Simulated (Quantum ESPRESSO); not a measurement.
# IrO2: valence-band photoemission, part 2 of 22

Wanted: projected DOS of IrO2, weighted into photoemission and X-ray emission spectra, at several levels of theory.

From the literature, measured:
- Band energy, d-band center of the valence band photoemission spectrum relative to the Fermi level: -2.78 eV (valence band photoemission, background-corrected; rutile Ir oxide reference; Centroid computed from the measured valence band spectrum; occupied states only, includes O 2p contribution, depends on background and integration range). “Sub-10-nm-sized Au@AuxIr1−x metal-core/alloy-shell nanoparticles as highly durable catalysts for acidic water splitting”, 2024, pmc:10914371.
- Spin–orbit splitting, Ir 4f core level splitting (4f5/2 - 4f7/2), approximate: 3 eV (XPS, monochromatic Al K-alpha; sintered polycrystalline pellet, fractured in vacuum; core-level 4f splitting from peak positions, not a valence band splitting). “Anomalies in the electronic structure of a 5d transition metal oxide, IrO2”, 2021, arxiv:2109.12330.

Quantum ESPRESSO 7.5; DFT, PBE, plane waves, ultrasoft GBRV pseudopotentials, scalar-relativistic (the session's first sound run).

So far. Step 2 (The base run: self-consistent run): The run ends at a pressure of 5.84 GPa, with forces up to 0.087 eV/Å.

## 3. The base run: levels for the DOS

The levels for the density of states are solved on the fixed potential, without another SCF cycle.

Input file nscf.in:

```
&control
  calculation = 'nscf'
  prefix = 'pes'
  outdir = './tmp'
  pseudo_dir = './pp'
  verbosity = 'high'
/
&system
  ibrav = 0
  nat = 6
  ntyp = 3
  ecutwfc = 40.0
  ecutrho = 200.0
  occupations = 'smearing'
  nbnd = 44
  smearing = 'fd'
  degauss = 0.00147
  nspin = 2
  starting_magnetization(1) = 0.04
  starting_magnetization(2) = -0.04
/
&electrons
  conv_thr = 3.6e-08
  mixing_beta = 0.3
  electron_maxstep = 120
  diago_full_acc = .true.
/
ATOMIC_SPECIES
Ir 192.2170 ir_pbe_v1.2.uspp.F.UPF
Ir1 192.2170 ir_pbe_v1.2.uspp.F.UPF
O 15.9990 o_pbe_v1.2.uspp.F.UPF
CELL_PARAMETERS angstrom
 4.505100000 0.000000000 0.000000000
 0.000000000 4.505100000 0.000000000
 0.000000000 0.000000000 3.158600000
ATOMIC_POSITIONS crystal
Ir 0.500000000 0.500000000 0.500000000
Ir1 0.000000000 0.000000000 0.000000000
O 0.807700000 0.192300000 0.500000000
O 0.692300000 0.692300000 0.000000000
O 0.192300000 0.807700000 0.500000000
O 0.307700000 0.307700000 0.000000000
K_POINTS automatic
8 8 12 0 0 0
```

Started as:

```console
> OMP_NUM_THREADS=1 mpirun -n 4 pw.x -nk 4 -in nscf.in > nscf.out
```

The log of the run:

```text
[banner, memory and clock lines left out]
Program PWSCF v.7.5 starts

          URL

     Atomic positions and unit cell read from directory:
     ./tmp/pes.save/

     Message from routine setup:
     using ibrav=0 with symmetry is DISCOURAGED, use correct ibrav instead

     G-vector sticks info

     bravais-lattice index     =            0
     lattice parameter (alat)  =       8.5134  a.u.
     unit-cell volume          =     432.6135 (a.u.)^3
     number of atoms/cell      =            6
     number of atomic types    =            3
     number of electrons       =        54.00
     number of Kohn-Sham states=           44
     kinetic-energy cutoff     =      40.0000  Ry
     charge density cutoff     =     200.0000  Ry
     Exchange-correlation= SLA  PW   PBE  PBE
                           (   1   4   3   4   0   0   0)

     celldm(1)=   8.513405  celldm(2)=   0.000000  celldm(3)=   0.000000
     celldm(4)=   0.000000  celldm(5)=   0.000000  celldm(6)=   0.000000

     crystal axes: (cart. coord. in units of alat)
               a(1) = (   1.000000   0.000000   0.000000 )
               a(2) = (   0.000000   1.000000   0.000000 )
               a(3) = (   0.000000   0.000000   0.701117 )

     reciprocal axes: (cart. coord. in units 2 pi/alat)
               b(1) = (  1.000000  0.000000  0.000000 )
               b(2) = (  0.000000  1.000000  0.000000 )
               b(3) = (  0.000000  0.000000  1.426296 )

     PseudoPot. # 1 for Ir read from file:
     ./pp/ir_pbe_v1.2.uspp.F.UPF
     Pseudo is Ultrasoft + core correction, Zval = 15.0
     Generated by new atomic code, or converted to UPF format
     Using radial grid of  983 points,  7 beta functions with:
                l(1) =   0
                l(2) =   0
                l(3) =   1
                l(4) =   1
                l(5) =   1
                l(6) =   2
                l(7) =   2
     Q(r) pseudized with  8 coefficients,  rinner =    1.400   1.400   1.400
                                                       1.400   1.400

     PseudoPot. # 2 for Ir read from file:
     ./pp/ir_pbe_v1.2.uspp.F.UPF
     Pseudo is Ultrasoft + core correction, Zval = 15.0
     Generated by new atomic code, or converted to UPF format
     Using radial grid of  983 points,  7 beta functions with:
                l(1) =   0
                l(2) =   0
                l(3) =   1
                l(4) =   1
                l(5) =   1
                l(6) =   2
                l(7) =   2
     Q(r) pseudized with  8 coefficients,  rinner =    1.400   1.400   1.400
                                                       1.400   1.400

     PseudoPot. # 3 for O  read from file:
     ./pp/o_pbe_v1.2.uspp.F.UPF
     Pseudo is Ultrasoft + core correction, Zval =  6.0
     Generated by new atomic code, or converted to UPF format
     Using radial grid of  737 points,  5 beta functions with:
                l(1) =   0
                l(2) =   0
                l(3) =   1
                l(4) =   1
                l(5) =   2
     Q(r) pseudized with  8 coefficients,  rinner =    0.900   0.900   0.900
                                                       0.900   0.900

     atomic species   valence    mass     pseudopotential
     Ir               15.00   192.21700     Ir( 1.00)
     Ir1              15.00   192.21700     Ir( 1.00)
     O                 6.00    15.99900     O ( 1.00)

     Starting magnetic structure
     atomic species   magnetization
     Ir              0.040
     Ir1            -0.040
     O               0.000

      8 Sym. Ops., with inversion, found

                                    s                        frac. trans.

      isym =  1     identity

 cryst.   s( 1) = (     1          0          0      )
                  (     0          1          0      )
                  (     0          0          1      )

 cart.    s( 1) = (  1.0000000  0.0000000  0.0000000 )
                  (  0.0000000  1.0000000  0.0000000 )
                  (  0.0000000  0.0000000  1.0000000 )

      isym =  2     180 deg rotation - cart. axis [0,0,1]

 cryst.   s( 2) = (    -1          0          0      )
                  (     0         -1          0      )
                  (     0          0          1      )

 cart.    s( 2) = ( -1.0000000  0.0000000  0.0000000 )
                  (  0.0000000 -1.0000000  0.0000000 )
                  (  0.0000000  0.0000000  1.0000000 )

      isym =  3     180 deg rotation - cart. axis [1,1,0]

 cryst.   s( 3) = (     0          1          0      )
                  (     1          0          0      )
                  (     0          0         -1      )

 cart.    s( 3) = (  0.0000000  1.0000000  0.0000000 )
                  (  1.0000000  0.0000000  0.0000000 )
                  (  0.0000000  0.0000000 -1.0000000 )

      isym =  4     180 deg rotation - cart. axis [1,-1,0]

 cryst.   s( 4) = (     0         -1          0      )
                  (    -1          0          0      )
                  (     0          0         -1      )

 cart.    s( 4) = (  0.0000000 -1.0000000  0.0000000 )
                  ( -1.0000000  0.0000000  0.0000000 )
                  (  0.0000000  0.0000000 -1.0000000 )

      isym =  5     inversion

 cryst.   s( 5) = (    -1          0          0      )
[...]
cart.    s( 5) = ( -1.0000000  0.0000000  0.0000000 )
[...]
isym =  6     inv. 180 deg rotation - cart. axis [0,0,1]

 cryst.   s( 6) = (     1          0          0      )
[...]
cart.    s( 6) = (  1.0000000  0.0000000  0.0000000 )
[...]
isym =  7     inv. 180 deg rotation - cart. axis [1,1,0]

 cryst.   s( 7) = (     0         -1          0      )
                  (    -1          0          0      )
                  (     0          0          1      )

 cart.    s( 7) = (  0.0000000 -1.0000000  0.0000000 )
                  ( -1.0000000  0.0000000  0.0000000 )
                  (  0.0000000  0.0000000  1.0000000 )

      isym =  8     inv. 180 deg rotation - cart. axis [1,-1,0]

 cryst.   s( 8) = (     0          1          0      )
                  (     1          0          0      )
                  (     0          0          1      )

 cart.    s( 8) = (  0.0000000  1.0000000  0.0000000 )
                  (  1.0000000  0.0000000  0.0000000 )
                  (  0.0000000  0.0000000  1.0000000 )

   Cartesian axes

     site n.     atom                  positions (alat units)
         1        Ir     tau(   1) = (   0.5000000   0.5000000   0.3505583  )
         2        Ir1    tau(   2) = (   0.0000000   0.0000000   0.0000000  )
         3        O      tau(   3) = (   0.8077000   0.1923000   0.3505583  )
[...]
1.0000   1.0000   1.0000   1.0000   1.0000   1.0000   1.0000   1.0000
     1.0000   1.0000   1.0000   1.0000   1.0000   1.0000   1.0000   1.0000
     1.0000   1.0000   1.0000   1.0000   1.0000   1.0000   1.0000   1.0000
     1.0000   1.0000   1.0000   0.0000   0.0000   0.0000   0.0000   0.0000
     0.0000   0.0000   0.0000   0.0000   0.0000   0.0000   0.0000   0.0000
     0.0000   0.0000   0.0000   0.0000

          k = 0.0000 0.0000 0.1189 (  1844 PWs)   bands (ev):

   -36.3194 -36.3193 -36.2002 -36.1844 -36.0638 -36.0637  -7.0659  -5.8932
    -4.8860  -4.8860   4.3240   4.5227   6.1295   6.1295   6.2224   8.6157
     9.2050   9.2051   9.9756  10.6112  10.6112  11.5852  11.7513  11.7520
    11.9219  12.1125  12.1126  15.0112  15.2074  18.0003  18.0003  18.5446
    19.6330  22.8487  22.8487  24.0603  24.0636  25.9687  27.2185  27.3663
    29.0809  29.2840  30.3135  30.6108

     occupation numbers
     1.0000   1.0000   1.0000   1.0000   1.0000   1.0000   1.0000   1.0000
[...]
0.0000   0.0000   0.0000   0.0000

          k = 0.0000 0.0000 0.2377 (  1852 PWs)   bands (ev):

[...]
28.3492  29.1045  29.8944  30.3101

     occupation numbers
[...]
0.0000   0.0000   0.0000   0.0000

          k = 0.0000 0.0000 0.3566 (  1848 PWs)   bands (ev):

[...]
27.6104  28.8762  29.6838  29.8448

     occupation numbers
[...]
0.0000   0.0000   0.0000   0.0000

          k = 0.0000 0.0000 0.4754 (  1852 PWs)   bands (ev):

[...]
27.6306  28.6308  29.3025  29.3026

     occupation numbers
[...]
0.0000   0.0000   0.0000   0.0000

          k = 0.0000 0.0000 0.5943 (  1852 PWs)   bands (ev):

[...]
27.8617  28.3760  28.8077  28.8077

     occupation numbers
[...]
0.0000   0.0000   0.0000   0.0000

          k = 0.0000 0.0000-0.7131 (  1828 PWs)   bands (ev):

[...]
28.1159  28.1160  28.5772  28.5773

     occupation numbers
[...]
0.0000   0.0000   0.0000   0.0000

          k = 0.0000 0.1250 0.0000 (  1849 PWs)   bands (ev):

[...]
29.1435  29.5317  30.7259  30.7862

     occupation numbers
[...]
0.0000   0.0000   0.0000   0.0000

          k = 0.0000 0.1250 0.1189 (  1847 PWs)   bands (ev):

[...]
occupation numbers
[...]
k = 0.0000 0.1250 0.2377 (  1853 PWs)   bands (ev):

[...]
occupation numbers
[...]
k = 0.0000 0.1250 0.3566 (  1862 PWs)   bands (ev):

[...]
occupation numbers
[...]
k = 0.0000 0.1250 0.4754 (  1843 PWs)   bands (ev):

[...]
occupation numbers
[...]
k = 0.0000 0.1250 0.5943 (  1850 PWs)   bands (ev):

[...]
occupation numbers
[...]
k = 0.0000 0.1250-0.7131 (  1846 PWs)   bands (ev):

[...]
occupation numbers
[...]
k = 0.0000 0.2500 0.0000 (  1847 PWs)   bands (ev):

[...]
occupation numbers
[...]
k = 0.0000 0.2500 0.1189 (  1857 PWs)   bands (ev):

[...]
occupation numbers
[...]
k = 0.0000 0.2500 0.2377 (  1853 PWs)   bands (ev):

[...]
k = 0.0000 0.2500 0.3566 (  1856 PWs)   bands (ev):

[...]
k = 0.0000 0.2500-0.7131 (  1848 PWs)   bands (ev):

[...]
k = 0.0000 0.3750-0.7131 (  1860 PWs)   bands (ev):

[...]
k = 0.0000-0.5000 0.0000 (  1826 PWs)   bands (ev):

[...]
k = 0.0000-0.5000 0.1189 (  1828 PWs)   bands (ev):

[...]
k = 0.0000-0.5000 0.2377 (  1848 PWs)   bands (ev):

[...]
k = 0.0000-0.5000 0.3566 (  1858 PWs)   bands (ev):

[...]
k = 0.0000-0.5000 0.4754 (  1852 PWs)   bands (ev):

[...]
k = 0.0000-0.5000 0.5943 (  1862 PWs)   bands (ev):

[...]
k = 0.0000-0.5000-0.7131 (  1868 PWs)   bands (ev):

[...]
k = 0.1250 0.1250-0.7131 (  1850 PWs)   bands (ev):

[...]
k = 0.1250 0.2500-0.7131 (  1852 PWs)   bands (ev):

[...]
k = 0.1250 0.3750-0.7131 (  1858 PWs)   bands (ev):

[...]
k = 0.1250-0.5000 0.0000 (  1836 PWs)   bands (ev):

[...]
k = 0.1250-0.5000 0.1189 (  1828 PWs)   bands (ev):

[...]
k = 0.1250-0.5000 0.2377 (  1838 PWs)   bands (ev):

[...]
k = 0.1250-0.5000 0.3566 (  1852 PWs)   bands (ev):

[...]
k = 0.1250-0.5000 0.4754 (  1852 PWs)   bands (ev):

[...]
k = 0.1250-0.5000 0.5943 (  1868 PWs)   bands (ev):

[...]
k = 0.1250-0.5000-0.7131 (  1864 PWs)   bands (ev):

[...]
[... cut ...]
  1.0000   1.0000   1.0000
[...]
k = 0.1250 0.1250-0.7131 (  1850 PWs)   bands (ev):

[...]
k = 0.1250 0.2500 0.4754 (  1854 PWs)   bands (ev):

[...]
k = 0.1250 0.2500 0.5943 (  1848 PWs)   bands (ev):

[...]
k = 0.1250 0.2500-0.7131 (  1852 PWs)   bands (ev):

[...]
k = 0.1250 0.3750 0.0000 (  1829 PWs)   bands (ev):

[...]
k = 0.1250 0.3750 0.1189 (  1843 PWs)   bands (ev):

[...]
k = 0.1250 0.3750 0.2377 (  1844 PWs)   bands (ev):

[...]
k = 0.1250 0.3750 0.3566 (  1850 PWs)   bands (ev):

[...]
occupation numbers
[...]
k = 0.1250 0.3750 0.4754 (  1859 PWs)   bands (ev):

[...]
occupation numbers
[...]
k = 0.1250 0.3750 0.5943 (  1853 PWs)   bands (ev):

[...]
occupation numbers
[...]
k = 0.1250 0.3750-0.7131 (  1858 PWs)   bands (ev):

[...]
occupation numbers
[...]
k = 0.1250-0.5000 0.0000 (  1836 PWs)   bands (ev):

[...]
28.8398  28.8398  31.7064  31.7064

     occupation numbers
[...]
0.0000   0.0000   0.0000   0.0000

          k = 0.1250-0.5000 0.1189 (  1828 PWs)   bands (ev):

[...]
28.7277  28.7278  31.0339  31.0339

     occupation numbers
[...]
0.0000   0.0000   0.0000   0.0000

          k = 0.1250-0.5000 0.2377 (  1838 PWs)   bands (ev):

[...]
28.5240  28.5240  30.3868  30.3868

     occupation numbers
[...]
0.0000   0.0000   0.0000   0.0000

          k = 0.1250-0.5000 0.3566 (  1852 PWs)   bands (ev):

[...]
28.5954  28.5955  29.7781  29.7782

     occupation numbers
[...]
1.0000   1.0000   1.0000   1.0000   1.0000   1.0000   1.0000   1.0000
     1.0000   1.0000   1.0000   1.0000   1.0000   1.0000   1.0000   1.0000
     1.0000   1.0000   0.9943   0.9943   0.0000   0.0000   0.0000   0.0000
     0.0000   0.0000   0.0000   0.0000   0.0000   0.0000   0.0000   0.0000
     0.0000   0.0000   0.0000   0.0000

          k = 0.1250-0.5000 0.4754 (  1852 PWs)   bands (ev):

   -36.3168 -36.3168 -36.2647 -36.2647 -36.0542 -36.0541  -5.8173  -5.8173
    -5.3949  -5.3949   5.8111   5.8111   6.2097   6.2097   7.0574   7.0575
     8.5166   8.5167   9.0397   9.0397  10.3468  10.3468  12.0694  12.0695
    12.7086  12.7086  14.1866  14.1868  15.6754  15.6754  18.2529  18.252
```

The job ended after 73 s (4 MPI ranks of Arm Neoverse V2, shared host; 4.8 min of CPU time).

This step gave:

* Fermi energy: 14.03 eV

(Part 2 of 22 ends here.)

[Logs are printed without paths, hosts, clocks, repeated set-up lines and the standing remarks that a program may print on its own settings, such as how far it seeks lower states.]

[Hosts, paths, dates, database ids (printed as entryN), source tags and the programs' standing remarks are cut or masked in the printed files.]

[Maps of the electrostatic potential energy from the unnamed code leave out the sawtooth potential of an applied field or a dipole correction, so their vacuum need not be flat; work functions include it.]

[Peak lists hold at most the 14 tallest peaks of each spectrum; further lines can be left out.]
